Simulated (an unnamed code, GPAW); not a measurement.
## Optical spectrum of Mg3Te2 (model structure), level by level

Aim: to see which settings the spectrum of Mg3Te2 (model structure) depends on. The cell was made here by substitution or stacking, whether or not such a phase is known. It was built so: All Ni replaced by Mg and Se replaced by Te in the R32 structure of Ni3Se2. The cell is first relaxed with the unnamed code.

Method: DFT, revPBE, plane-wave PAW (GPAW data sets), scalar-relativistic, RPA, optical limit, in GPAW 26.7.0.

## Step 1: The starting structure

The structure is trigonal, space group R32 (No. 155). Conventional cell: a = 6.802 Å, b = 6.802 Å, c = 8.189 Å, α = 90.00°, β = 90.00°, γ = 120.00°. Nearest to Te lie 6 Mg at 2.66 to 2.69 Å. Mg has 4 Te at 2.66 to 2.69 Å and 4 Mg at 2.90 to 2.95 Å nearest. All Ni replaced by Mg and Se replaced by Te in the R32 structure of Ni3Se2. Farther neighbours and most contacts between anions are not listed.

As a file:

```cif
data_structure
_symmetry_space_group_name_H-M 'P 1'
_symmetry_Int_Tables_number 1
_cell_length_a 4.7825
_cell_length_b 4.7825
_cell_length_c 4.7825
_cell_angle_alpha 90.650
_cell_angle_beta 90.650
_cell_angle_gamma 90.650
_cell_volume 109.36
loop_
_atom_site_label
_atom_site_type_symbol
_atom_site_fract_x
_atom_site_fract_y
_atom_site_fract_z
_atom_site_occupancy
Te1 Te 0.75000 0.75000 0.75000 1
Te2 Te 0.25000 0.25000 0.25000 1
Mg3 Mg 0.25000 0.75000 0.50000 1
Mg4 Mg 0.75000 0.50000 0.25000 1
Mg5 Mg 0.50000 0.25000 0.75000 1
```

## Step 2: Relaxation

Spectra hang on bond lengths, so the cell is first brought to its minimum.

This step: DFT, revPBE, plane-wave PAW, default files, scalar-relativistic, relaxation (unnamed code).

input.yaml

```yaml
crystal:
  lattice:
    - [3.4008450593, 1.9634788104, 2.72965726]
    - [-3.4008450593, 1.9634788104, 2.72965726]
    - [0.0, -3.9269576209, 2.72965726]
  atoms:
    - { symbol: Te, position: [0.75, 0.75, 0.75] }
    - { symbol: Te, position: [0.25, 0.25, 0.25] }
    - { symbol: Mg, position: [0.25, 0.75, 0.5] }
    - { symbol: Mg, position: [0.75, 0.5, 0.25] }
    - { symbol: Mg, position: [0.5, 0.25, 0.75] }
kpoints:
  mp_grid: { grid: [5, 5, 5] }
scf:
  occupations: { method: fermi_dirac, width: 0.05 }
hamiltonian:
  xc: revpbe
output:
  forces: true
  stress: true
relax:
  f_tol: 0.02
  max_steps: 50
  cell: {}
```

The run is started by

```bash
> dft run input.yaml --threads 1 --pin off --max-ram 4096MiB --backend cpu --events-out ev --progress --plain --runs-dir out
```

Numbers of over 12 decimals in the logs are rounded to 6 here.

What it wrote:

```text
Engine: dft, aarch64-unknown-linux-gnu
Pseudopotentials: kind: paw
Pseudopotential: Te, paw, valence charge 16, recommended cutoff 420 eV (normal), Te.paw
Pseudopotential: Mg, paw, valence charge 10, recommended cutoff 420 eV (normal), Mg.paw
Functional definition: revPBE
  parameter kappa = 1.245
  parameter beta = 0.066725
  exchange = pbe_x(kappa = kappa, mu = beta*pi^2/3)
[...]
cell:  # Å, volume = 163.3778 Å³
    - [3.713903, 2.144223, 3.419333]
    - [-3.713903, 2.144223, 3.419333]
    - [-2.1444366594594676e-17, -4.288446, 3.419333]
  atoms:
    - { symbol: Te, position: [0.728298, 0.728298, 0.728298] }
    - { symbol: Te, position: [0.271702, 0.271702, 0.271702] }
    - { symbol: Mg, position: [0.234685, 0.765315, 0.5] }
    - { symbol: Mg, position: [0.765315, 0.500000, 0.234685] }
    - { symbol: Mg, position: [0.500000, 0.234685, 0.765315] }
[key lines of the parts left out:]
SCF converged after 7 iterations
Free energy (F): -19751.527551 eV
Fermi energy:    6.490913 eV
P = ⅓ Tr σ = 0.0009 GPa (0.009 kbar)
```

The job ended after 89 s (1 thread of Arm Neoverse V2, shared host; peak memory 0.39 GiB).

Relaxation path:

```csv
step,energy less that of the first step (eV),largest force component (eV/Å),pressure (GPa),volume (Å³)
1,0.0000,1.8077,21.88,109.36
2,-1.6604,0.3145,9.58,125.44
3,-2.2679,0.0792,3.85,140.86
4,-2.4512,0.0290,0.76,154.31
5,-2.4617,0.0225,0.02,158.24
6,-2.4621,0.0115,-0.03,158.41
7,-2.4624,0.0011,0.00,158.26
8*,-2.5043,0.0005,0.54,158.26
9,-2.5181,0.0330,0.25,161.12
10,-2.5262,0.0341,-0.10,163.56
11,-2.5274,0.0091,-0.05,163.93
12,-2.5277,0.0016,0.00,163.38
13*,-2.5281,0.0015,0.00,163.38
```

Relaxation steps marked * repeat the geometry before them on a plane-wave basis chosen anew for their cell, so energy and pressure can jump there.

The run keeps the 6 symmetry operations that it works with, so distortions that break them were not tested.

```csv
cell as run,before,after,change
a (Å),4.782,5.485,+14.7 %
b (Å),4.782,5.485,+14.7 %
c (Å),4.782,5.485,+14.7 %
α (°),90.65,85.24,-6.0 %
β (°),90.65,85.24,-6.0 %
γ (°),90.65,85.24,-6.0 %
volume (Å³/atom),21.87,32.68,+49.4 %
```

The atoms that moved most (Å, as changes of fractional coordinates times the final cell):

```csv
atom,dx,dy,dz,length
Te2,0.000,0.000,0.223,0.223
Te1,0.000,0.000,-0.223,0.223
Mg4,0.057,0.099,0.000,0.114
Mg5,0.057,-0.099,0.000,0.114
Mg3,-0.114,0.000,0.000,0.114
```

Final coordinates:

```
Te Mg
1.0
     3.71390    2.14422    3.41933
    -3.71390    2.14422    3.41933
     0.00000   -4.28845    3.41933
Te Mg
2 3
Direct
  0.72830 0.72830 0.72830
  0.27170 0.27170 0.27170
  0.23468 0.76532 0.50000
  0.76532 0.50000 0.23468
  0.50000 0.23468 0.76532
```

The relaxation ends with a largest force component of 0.0015 eV/Å and a pressure of 0.00 GPa.

## Step 3: Ground state

First the ground state: is it a metal or has it a gap?

This step: DFT, revPBE, plane-wave PAW (GPAW data sets), scalar-relativistic, ground state (GPAW 26.7.0).

gs.py

```python
from ase import Atoms
from ase.dft.bandgap import bandgap
from gpaw import GPAW, PW, FermiDirac

atoms = Atoms(['Te', 'Te', 'Mg', 'Mg', 'Mg'],
              cell=[[3.713902877714, 2.144222826166, 3.419333338083],
                    [-3.713902877714, 2.144222826166, 3.419333338083],
                    [0.000000000000, -4.288445652411, 3.419333338033]],
              scaled_positions=[[0.728297599300, 0.728297599300, 0.728297599300],
                                [0.271702400700, 0.271702400700, 0.271702400700],
                                [0.234684733600, 0.765315266400, 0.500000000000],
                                [0.765315266400, 0.500000000000, 0.234684733600],
                                [0.500000000000, 0.234684733600, 0.765315266400]],
              pbc=[True, True, True])
atoms.calc = GPAW(mode=PW(450), xc='revPBE', kpts={'size': (4, 4, 4), 'gamma': True},
                  occupations=FermiDirac(0.05), maxiter=150, txt='gs.txt')
print('energy (eV)', atoms.get_potential_energy())
print('Fermi level (eV)', atoms.calc.get_fermi_level())
print('valence electrons', atoms.calc.get_number_of_electrons())
print('gap (eV)', bandgap(atoms.calc, output=None)[0])
print('direct gap (eV)', bandgap(atoms.calc, direct=True, output=None)[0])
atoms.calc.write('gs.gpw')
```

The run is started by

```bash
> OMP_NUM_THREADS=1 python gs.py
```

What it wrote:

```text
__  _  _
 | _ |_)|_||  |
 |__||  | ||/\| - 26.7.0

Versions:
  Python: 3.12.14
  ASE:    3.29.0
  Numpy:  2.5.5
  Scipy:  1.18.1
  Libxc:  7.0.0

Input parameters:
  mode=PW(ecut=450.000000),
  kpts=MonkhorstPack(size=(4, 4, 4), gamma=True),
  maxiter=150,
  occupations=Occupations(name='fermi-dirac', width=0.05, fixmagmom=False),
  xc=XC(name='revPBE')

Diagonalizing LCAO Hamiltonian
Converting LCAO to pw mode

[...]
| band index |      eig [eV] | occ [0-2] |
|          0 |       -73.301 |     2.000 |
|        ... |               |           |
|         15 |        -0.380 |     2.000 |
|         16 |        -0.189 |     2.000 |
[...]
|         28 |         8.220 |     0.000 |
|         29 |         8.220 |     0.000 |

No gap
No difference between direct/indirect transitions

--- standard output ---
energy (eV) -11.583155
Fermi level (eV) 4.269260
valence electrons 42.0
gap (eV) 0.0
direct gap (eV) 0.0
[key lines of the parts left out:]
Converged in 10 steps
Free energy:     -11.597717
dipole moment: (-0.000000, 0.000000, -0.000290)  # |e|*Ang
```

Read-outs, printed or worked out from the files:

| Item | Value |
| --- | --- |
| energy | -11.58 eV |
| Fermi energy | 4.269 eV |
| electrons | 42 |

There are states at the Fermi level within the smearing, so the occupations stay smeared and the carriers get a Drude term.

## Step 4: Bands for the response

At the fixed density, many empty bands are solved on the mesh of the response, since the spectrum sums over them.

This step: DFT, revPBE, plane-wave PAW (GPAW data sets), scalar-relativistic, bands at fixed density (GPAW 26.7.0).

nscf.py

```python
from ase.dft.bandgap import bandgap
from gpaw import GPAW, FermiDirac

calc = GPAW('gs.gpw').fixed_density(kpts={'size': (6, 6, 6), 'gamma': True}, nbands=79, convergence={'bands': 73},
                                    occupations=FermiDirac(0.05), txt='nscf.txt')
print('gap (eV)', bandgap(calc, output=None)[0])
print('direct gap (eV)', bandgap(calc, direct=True, output=None)[0])
print('top band over the Fermi level (eV)', min(calc.get_eigenvalues(kpt=k)[72] for k in range(len(calc.get_ibz_k_points()))) - calc.get_fermi_level())
calc.write('full.gpw', mode='all')
```

The run is started by

```bash
> OMP_NUM_THREADS=1 python nscf.py
```

What it wrote:

```text
Diagonalizing LCAO Hamiltonian
Converting LCAO to pw mode
convergence criteria:
- Maximum integral of absolute [eigenst]ate change: 4e-08 eV^2 / valence electron
maximum number of iterations: 150

SCF iterations
|iter     |      energy | eigst |  dens |
|iter:   1||             | +3.55 |       |
|iter:   2||             | +2.74 |       |
|iter:   3||             | +2.07 |       |
[...]
|iter:  27||             | -6.69 |       |
|iter:  28||             | -7.15 |       |
|iter:  29||             | -7.51c|       |
SCF steps: 29
  __  _  _
 | _ |_)|_||  |
 |__||  | ||/\| - 26.7.0

Versions:
  Python: 3.12.14
  ASE:    3.29.0
  Numpy:  2.5.5
  Scipy:  1.18.1
  Libxc:  7.0.0

Input parameters:
  mode=PW(ecut=450.000000),
  convergence={'bands': 73},
  gpts=array([27, 27, 27]),
  kpts=MonkhorstPack(size=(6, 6, 6), gamma=True),
  maxiter=150,
  nbands=79,
  occupations=Occupations(name='fermi-dirac', width=0.05, fixmagmom=False),
  parallel={},
  xc=XC(name='revPBE')

--- standard output ---
gap (eV) 0.0
direct gap (eV) 0.0
top band over the Fermi level (eV) 19.996741
```

## Step 5: Dielectric function, RPA

Local fields let the induced charge screen the field inside the cell, which as a rule lowers ε, most along directions where the density is uneven.

This step: DFT, revPBE, plane-wave PAW (GPAW data sets), scalar-relativistic, RPA, optical limit (GPAW 26.7.0).

df.py

```python
from gpaw.response.df import DielectricFunction

df = DielectricFunction('full.gpw', frequencies={'type': 'nonlinear', 'domega0': 0.03, 'omega2': 8},
                        ecut=30,
                        eta=0.05,
                        nbands=73,
                        rate=0.05,
                        txt='df.txt')
for direction in ['x', 'z']:
    df.get_dielectric_function(xc='RPA', direction=direction, filename=f'df_{direction}.csv')
```

The run is started by

```bash
> OMP_NUM_THREADS=1 python df.py
```

What it wrote:

```text
Using integrator: PointIntegrator
NonLinearFrequencyDescriptor(from 0.000 to 100.485 eV, 541 points)
Nonperiodic BCs:  [False False False]
Using integrator: PointIntegrator
NonLinearFrequencyDescriptor(from 0.000 to 100.485 eV, 541 points)
Nonperiodic BCs:  [False False False]
Using integrator: PointIntegrator

Calculating chi0 body with:
    Ground state adapter containing:
    Number of spins: 1
    Number of kpoints: 216
    Number of irreducible kpoints: 32
    Number of completely occupied states: 20
    Number of partially occupied states: 23

[...]
Integral kind: spectral function wings

Calculating drude chi0 with:
    Number of frequency points:541
    Plasma frequency decay rate: 0.05 eV

    Ground state adapter containing:
    Number of spins: 1
    Number of kpoints: 216
    Number of irreducible kpoints: 32
    Number of completely occupied states: 20
    Number of partially occupied states: 23

Symmetries of q_c:
    Direct symmetries (Uq -> q): 6
    Indirect symmetries (TUq -> q): 6
In total 12 allowed symmetries.

32 groups of equivalent kpoints. 85.185185% reduction.

Integral kind: intraband
Plasma frequency:
[[4.75-0.j 0.  +0.j 0.  +0.j]
 [0.  +0.j 4.75-0.j 0.  -0.j]
 [0.  +0.j 0.  -0.j 4.55+0.j]]
```

Numbers from this step:

| Property | Result |
| --- | --- |
| centre of weight of the strongest loss peak in the window | 12.37 eV |

The Im ε has structure finer than the step of the table below, so its rows give means over 0.5 eV, whole bins alone (the curve runs from 0.305 to 19.9 eV). Peaks (eV: height): E ∥ x 0.88: 12.5, 1.21: 17.5, 1.52: 8.85, 1.91: 7.51, 3.30: 8.74, 4.65: 6.90; E ∥ z 1.14: 23.1, 1.70: 8.72, 3.47: 8.39.

Sum at mesh points, not converged in k. Im ε against photon energy; means over each step:

```csv
photon energy (eV),E ∥ x,E ∥ z
1.0,10.6,13.9
1.5,7.10,8.76
2.0,5.20,4.33
2.5,2.85,2.79
3.0,5.12,3.30
3.5,6.66,6.56
4.0,5.28,6.41
4.5,6.31,5.21
5.0,5.72,5.55
5.5,4.30,4.29
6.0,2.91,3.73
6.5,2.79,2.85
7.0,2.50,2.73
7.5,2.28,2.07
8.0,1.94,1.29
8.5,1.45,1.20
9.0,1.10,0.882
9.5,0.846,0.706
10.0,0.670,0.600
10.5,0.539,0.553
11.0,0.458,0.523
11.5,0.423,0.481
12.0,0.350,0.387
12.5,0.335,0.360
13.0,0.322,0.323
13.5,0.284,0.306
14.0,0.250,0.288
14.5,0.257,0.259
15.0,0.274,0.302
15.5,0.251,0.270
16.0,0.241,0.248
16.5,0.227,0.238
17.0,0.224,0.223
17.5,0.220,0.224
18.0,0.222,0.199
18.5,0.223,0.210
19.0,0.203,0.192
19.5,0.206,0.216
```

## Step 6: ALDA kernel

ALDA on top of RPA lets exchange and correlation respond too.

This step: DFT, revPBE, plane-wave PAW (GPAW data sets), scalar-relativistic, linear-response TDDFT with the ALDA kernel, optical limit (GPAW 26.7.0).

df.py: that of step 5 with these lines changed.

```diff
@@ -8,3 +8,3 @@
                         txt='df.txt')
-for direction in ['x', 'z']:
-    df.get_dielectric_function(xc='RPA', direction=direction, filename=f'df_{direction}.csv')
+for direction in ['x']:
+    df.get_dielectric_function(xc='ALDA', direction=direction, filename=f'df_{direction}.csv')
```

The run is started by

```bash
> OMP_NUM_THREADS=1 python df.py
```

What it wrote:

```text
Using integrator: PointIntegrator
NonLinearFrequencyDescriptor(from 0.000 to 100.485 eV, 541 points)
Nonperiodic BCs:  [False False False]
Using integrator: PointIntegrator
NonLinearFrequencyDescriptor(from 0.000 to 100.485 eV, 541 points)
Nonperiodic BCs:  [False False False]
Using integrator: PointIntegrator

Calculating chi0 body with:
    Ground state adapter containing:
    Number of spins: 1
    Number of kpoints: 216
    Number of irreducible kpoints: 32
    Number of completely occupied states: 20
    Number of partially occupied states: 23

[...]
Integral kind: spectral function wings

Calculating drude chi0 with:
    Number of frequency points:541
    Plasma frequency decay rate: 0.05 eV

    Ground state adapter containing:
    Number of spins: 1
    Number of kpoints: 216
    Number of irreducible kpoints: 32
    Number of completely occupied states: 20
    Number of partially occupied states: 23

Symmetries of q_c:
    Direct symmetries (Uq -> q): 6
    Indirect symmetries (TUq -> q): 6
In total 12 allowed symmetries.

32 groups of equivalent kpoints. 85.185185% reduction.

Integral kind: intraband
Plasma frequency:
[[4.75-0.j 0.  +0.j 0.  +0.j]
 [0.  +0.j 4.75-0.j 0.  -0.j]
 [0.  +0.j 0.  -0.j 4.55+0.j]]
```

Read-outs, printed or worked out from the files:

| Item | Value |
| --- | --- |
| centre of weight of the strongest loss peak in the window | 12.49 eV |

The Im ε has structure finer than the step of the table below, so its rows give means over 1 eV, whole bins alone (the curve runs from 0.305 to 19.9 eV). Peaks (eV: height): base run 0.9: 12.5, 1.2: 17.5, 1.5: 8.85, 1.9: 7.51, 3.3: 8.74, 4.7: 6.90; ALDA kernel 0.9: 12.5, 1.2: 17.7, 1.5: 8.80, 1.9: 7.54, 3.3: 9.12, 4.7: 7.28.

The runs together. The Im ε by photon energy; means over each step:

```csv
photon energy (eV),base run,ALDA kernel
1,13.9,13.9
2,4.95,4.98
3,5.04,5.20
4,5.56,5.84
5,5.68,5.97
6,3.07,3.25
7,2.63,2.77
8,1.87,1.89
9,1.14,1.12
10,0.664,0.658
11,0.455,0.464
12,0.371,0.381
13,0.315,0.325
14,0.259,0.277
15,0.266,0.285
16,0.239,0.254
17,0.227,0.240
18,0.221,0.232
19,0.208,0.210
```

The centre of weight of the strongest loss peak goes from 12.4 to 12.5 eV.

## Step 7: One more variant

In this try the input is made faulty on purpose, to show what that does.

This step: DFT, revPBE, plane-wave PAW (GPAW data sets), scalar-relativistic, RPA, optical limit (GPAW 26.7.0).

df.py

```python
from gpaw.response.df import DielectricFunction

df = DielectricFunction('full.gpw', frequencies={'type': 'nonlinear', 'domega0': 0.03, 'omega2': 8},
                        ecut=30,
                        eta=2.0,
                        nbands=73,
                        rate=0.05,
                        txt='df.txt')
for direction in ['x']:
    df.get_dielectric_function(xc='RPA', direction=direction, filename=f'df_{direction}.csv')
```

The run is started by

```bash
> OMP_NUM_THREADS=1 python df.py
```

What it wrote:

```text
Using integrator: PointIntegrator
NonLinearFrequencyDescriptor(from 0.000 to 100.485 eV, 541 points)
Nonperiodic BCs:  [False False False]
Using integrator: PointIntegrator
NonLinearFrequencyDescriptor(from 0.000 to 100.485 eV, 541 points)
Nonperiodic BCs:  [False False False]
Using integrator: PointIntegrator

Calculating chi0 body with:
    Ground state adapter containing:
    Number of spins: 1
    Number of kpoints: 216
    Number of irreducible kpoints: 32
    Number of completely occupied states: 20
    Number of partially occupied states: 23

    Linear response parametrization:
    q_c: [0.0, 0.0, 0.0]
    Number of frequency points: 541
    Planewave cutoff: 30.0
    Number of bands: 73
    Number of planewaves: 63
    Broadening (eta): 2.0

Integrating chi0 body.

Symmetries of q_c:
    Direct symmetries (Uq -> q): 6
    Indirect symmetries (TUq -> q): 6
In total 12 allowed symmetries.

32 groups of equivalent kpoints. 85.185185% reduction.

Integral kind: spectral function

Calculating chi0 optical extensions with:
    Ground state adapter containing:
    Number of spins: 1
    Number of kpoints: 216
    Number of irreducible kpoints: 32
    Number of completely occupied states: 20
    Number of partially occupied states: 23

    Linear response parametrization:
    Number of frequency points: 541
    Planewave cutoff: 30.0
    Number of bands: 73
    Number of planewaves: 63
    Broadening (eta): 2.0
Integrating chi0 head and wings.

Symmetries of q_c:
    Direct symmetries (Uq -> q): 6
    Indirect symmetries (TUq -> q): 6
In total 12 allowed symmetries.

32 groups of equivalent kpoints. 85.185185% reduction.

Integral kind: spectral function wings

Calculating drude chi0 with:
    Number of frequency points:541
    Plasma frequency decay rate: 0.05 eV

    Ground state adapter containing:
    Number of spins: 1
    Number of kpoints: 216
    Number of irreducible kpoints: 32
    Number of completely occupied states: 20
    Number of partially occupied states: 23

Symmetries of q_c:
    Direct symmetries (Uq -> q): 6
    Indirect symmetries (TUq -> q): 6
In total 12 allowed symmetries.

32 groups of equivalent kpoints. 85.185185% reduction.

Integral kind: intraband
Plasma frequency:
[[4.75-0.j 0.  +0.j 0.  +0.j]
 [0.  +0.j 4.75-0.j 0.  -0.j]
 [0.  +0.j 0.  -0.j 4.55+0.j]]
```

The run finished. A setting was moved off its sound value on purpose, so it serves as a test and not as the result.

The fault put into the input: a broadening of electronvolts.

The cure is to go back to the base run's input.

The centre of weight of the strongest loss peak goes from 12.4 to 12.6 eV. The lines are 2 eV wide here and 0.05 eV there, which moves peaks by itself.

The Im ε has structure finer than the step of the table below, so its rows give means over 1 eV, whole bins alone (the curve runs from 0.305 to 19.9 eV). Peaks (eV: height): sound run 0.9: 12.5, 1.2: 17.5, 1.5: 8.85, 1.9: 7.51, 3.3: 8.74, 4.7: 6.90.

The runs together. The Im ε by photon energy; means over each step:

```csv
photon energy (eV),sound run,this run
1,13.9,5.91
2,4.95,3.09
3,5.04,3.18
4,5.56,3.23
5,5.68,3.03
6,3.07,2.61
7,2.63,2.14
8,1.87,1.70
9,1.14,1.32
10,0.664,1.01
11,0.455,0.777
12,0.371,0.617
13,0.315,0.506
14,0.259,0.427
15,0.266,0.372
16,0.239,0.330
17,0.227,0.298
18,0.221,0.273
19,0.208,0.253
```

[end of part 1 of 2]

[Machine, clock and banner lines and Python warnings are left out of the logs.]

[Logs are printed without paths, hosts, clocks, repeated set-up lines and the standing remarks that a program may print on its own settings, such as how far it seeks lower states.]

[Hosts, paths, dates, database ids (printed as entryN), source tags and the programs' standing remarks are cut or masked in the printed files.]
